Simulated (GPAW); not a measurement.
# KTaO3: convergence and level of theory in optics, part 2 of 2

How far do the settings move the optical read-outs of KTaO3?

GPAW 26.7.0; DFT, LDA, plane-wave PAW (GPAW data sets), scalar-relativistic, RPA, optical limit.

So far, electronic dielectric constant ε∞, mean over x, y and z (by symmetry where fewer were run): step 4 (dielectric function, RPA) 4.99.

### Step 7. Bootstrap kernel with scissors of 1 eV (continued)

Level of this step: DFT, LDA, plane-wave PAW (GPAW data sets), scalar-relativistic, linear-response TDDFT with the bootstrap kernel, optical limit (GPAW).

The Im ε has structure finer than the step of the table below, so its rows give means over 0.5 eV, whole bins alone (the curve runs from 0 to 15.0 eV). Peaks (eV: height): base run 3.85: 6.06, 5.03: 6.69, 5.92: 6.10, 10.38: 4.65; bootstrap kernel with scissors of 1 eV 4.70: 10.3, 5.92: 8.69, 6.82: 6.48, 9.89: 5.13.

The runs together. Im ε against photon energy; means over each step:

```csv
photon energy (eV),base run,bootstrap kernel with scissors of 1 eV
0.5,0.0209,0.0168
1.0,0.0463,0.0358
1.5,0.0849,0.0601
2.0,0.166,0.0957
2.5,0.587,0.158
3.0,1.75,0.307
3.5,2.88,1.19
4.0,4.85,3.41
4.5,2.82,6.29
5.0,5.67,6.54
5.5,4.12,4.58
6.0,5.42,7.27
6.5,2.45,4.89
7.0,1.07,5.20
7.5,1.54,2.12
8.0,2.18,1.12
8.5,2.45,1.88
9.0,4.07,2.75
9.5,4.35,3.18
10.0,4.05,4.95
10.5,4.21,4.49
11.0,2.41,4.00
11.5,1.89,3.63
12.0,1.78,2.04
12.5,1.69,1.73
13.0,1.94,1.68
13.5,2.03,1.63
14.0,1.67,1.90
14.5,1.35,1.93
```

ε∞ goes from 4.99 to 5.25 and the main peak goes from 5.02 to 4.72 eV, at about the same cost with the bands' step included (this step alone took 9.8 s, against 12 s). Kernel and scissors change together here, so their effects are mixed.

### Step 8. ALDA kernel

The adiabatic LDA kernel adds short-range exchange and correlation to the response; in crystals it binds no excitons.

This step: DFT, LDA, plane-wave PAW (GPAW data sets), scalar-relativistic, linear-response TDDFT with the ALDA kernel, optical limit (GPAW 26.7.0).

The input, df.py:

```python
from gpaw.response.df import DielectricFunction

df = DielectricFunction('full.gpw', frequencies={'type': 'nonlinear', 'domega0': 0.03, 'omega2': 8},
                        ecut=30,
                        eta=0.15,
                        nbands=43,
                        txt='df.txt')
for direction in ['x']:
    df.get_dielectric_function(xc='ALDA', direction=direction, filename=f'df_{direction}.csv')
```

Started as:

```
> OMP_NUM_THREADS=1 python df.py
```

What it wrote:

```text
Using integrator: PointIntegrator
NonLinearFrequencyDescriptor(from 0.000 to 92.916 eV, 534 points)
Nonperiodic BCs:  [False False False]
Using integrator: PointIntegrator
NonLinearFrequencyDescriptor(from 0.000 to 92.916 eV, 534 points)
Nonperiodic BCs:  [False False False]

Calculating chi0 body with:
    Ground state adapter containing:
    Number of spins: 1
    Number of kpoints: 512
    Number of irreducible kpoints: 35
    Number of completely occupied states: 20
    Number of partially occupied states: 20

    Linear response parametrization:
    q_c: [0.0, 0.0, 0.0]
[...]
Calculating chi0 optical extensions with:
    Ground state adapter containing:
    Number of spins: 1
    Number of kpoints: 512
    Number of irreducible kpoints: 35
    Number of completely occupied states: 20
    Number of partially occupied states: 20

    Linear response parametrization:
    Number of frequency points: 534
    Planewave cutoff: 30.0
    Number of bands: 43
    Number of planewaves: 27
    Broadening (eta): 0.15
Integrating chi0 head and wings.

Symmetries of q_c:
    Direct symmetries (Uq -> q): 48
    Indirect symmetries (TUq -> q): 0
In total 48 allowed symmetries.

35 groups of equivalent kpoints. 93.1640625% reduction.

Integral kind: spectral function wings
```

Wall time 12 s (1 thread of Arm Neoverse V2, shared host); peak memory 0.47 GiB.

Read-outs, printed or worked out from the files:

* electronic dielectric constant ε∞, mean over x, y and z (by symmetry where fewer were run): 5.043
* main peak of Im epsilon, first axis: 5.018 eV

The runs together. The Im ε by photon energy; read off at these points:

```csv
photon energy (eV),base run,ALDA kernel
0.000,0,0
0.250,0.0101,0.0102
0.500,0.0207,0.0209
0.750,0.0324,0.0327
1.000,0.0459,0.0463
1.250,0.0622,0.0629
1.500,0.0835,0.0844
1.750,0.113,0.115
2.000,0.159,0.162
2.250,0.246,0.250
2.500,0.483,0.492
2.750,1.29,1.32
3.000,1.99,2.03
3.250,1.55,1.58
3.500,2.38,2.44
3.750,5.59,5.70
3.850,6.06,6.13
4.000,5.21,5.24
4.250,2.63,2.63
4.500,2.50,2.52
4.750,4.36,4.43
5.000,6.61,6.64
5.250,4.62,4.58
5.500,3.52,3.51
5.750,5.29,5.29
5.918,6.10,6.03
6.000,5.77,5.67
6.250,4.14,4.00
6.500,2.20,2.11
6.750,1.46,1.38
7.000,0.966,0.927
7.250,1.05,1.02
7.500,1.57,1.56
7.750,1.81,1.78
8.000,2.11,2.10
8.250,2.64,2.65
8.500,2.12,2.12
8.750,3.29,3.29
9.000,4.06,4.04
9.250,4.54,4.51
9.284,4.58,4.55
9.500,4.37,4.35
9.750,4.12,4.12
10.000,3.88,3.88
10.250,4.38,4.38
10.376,4.65,4.64
10.500,4.44,4.42
10.750,3.14,3.15
11.000,2.39,2.43
11.250,1.91,1.97
11.500,1.92,1.99
11.750,1.81,1.89
12.000,1.71,1.81
12.250,1.88,1.99
12.500,1.62,1.74
12.750,1.70,1.82
13.000,1.98,2.11
13.250,2.06,2.17
13.500,2.01,2.12
13.750,2.04,2.13
14.000,1.65,1.71
14.250,1.37,1.42
14.500,1.36,1.41
14.750,1.34,1.39
```

ε∞ goes from 4.99 to 5.04 and the main peak stays at 5.02 eV, at about the same cost with the bands' step included (this step alone took 12 s, against 12 s).

The most distinct maxima of the Im ε (base run) lie at 3.85, 5.03, 5.92 and 10.38 eV, the highest at 5.03 eV. 

### Step 9. The ladder

Times include the step that made the bands; memory is that of the last step alone.

Times are for 1 thread of Arm Neoverse V2, shared host. The series side by side:

```csv
no.,run,"electronic dielectric constant ε∞, mean over x, y and z (by symmetry where fewer were run)","main peak of Im epsilon, first axis (eV)",time,memory (GiB)
1,"dielectric function, RPA",4.992,5.021,63 s,0.27
2,"long-range kernel, α = 0.5 with scissors of 1.5 eV",4.740,5.255,64 s,0.27
3,"broadening, 0.5 eV",4.962,5.079,62 s,0.27
4,bootstrap kernel with scissors of 1 eV,5.253,4.719,61 s,0.27
5,ALDA kernel,5.043,5.018,63 s,0.47
```

### Step 10. Results

```
electronic dielectric constant ε∞, mean over x, y and z (by symmetry where fewer were run) (RPA) : 4.99
main peak of Im epsilon, first axis                                                              : 5.02 eV
```

In words: ε∞ moves most in “bootstrap kernel with scissors of 1 eV” (+5 %), “long-range kernel, α = 0.5 with scissors of 1.5 eV” (-5 %) and “ALDA kernel” (+1 %). It changes by under 1 % in “broadening, 0.5 eV”. On the mesh the gap is 2.03 eV and the least direct gap 2.68 eV, so on this mesh the band edges lie at different points. Across the runs of step 9 the electronic dielectric constant ε∞, mean over x, y and z (by symmetry where fewer were run) runs from 4.74 (long-range kernel, α = 0.5 with scissors of 1.5 eV) to 5.25 (bootstrap kernel with scissors of 1 eV). In the base spectrum excitons and phonon-assisted transitions are missing; LDA gaps are as a rule too small, which pulls the onset down and ε∞ up. Long-range and bootstrap kernels model the attraction of electron and hole only roughly. Spin-orbit coupling is left out although heavy atoms are present. The sum runs over mesh points, so small or evenly spaced maxima can still be ripples of the mesh. In this version of GPAW the matrix elements of the optical limit are incomplete, which can lower ε − 1 by up to a tenth where first-row anions or d states rule, and shift it by more in d metals.

[Machine, clock and banner lines and Python warnings are left out of the logs.]

[Logs are printed without paths, hosts, clocks, repeated set-up lines and the standing remarks that a program may print on its own settings, such as how far it seeks lower states.]

[Hosts, paths, dates, database ids (printed as entryN), source tags and the programs' standing remarks are cut or masked in the printed files.]
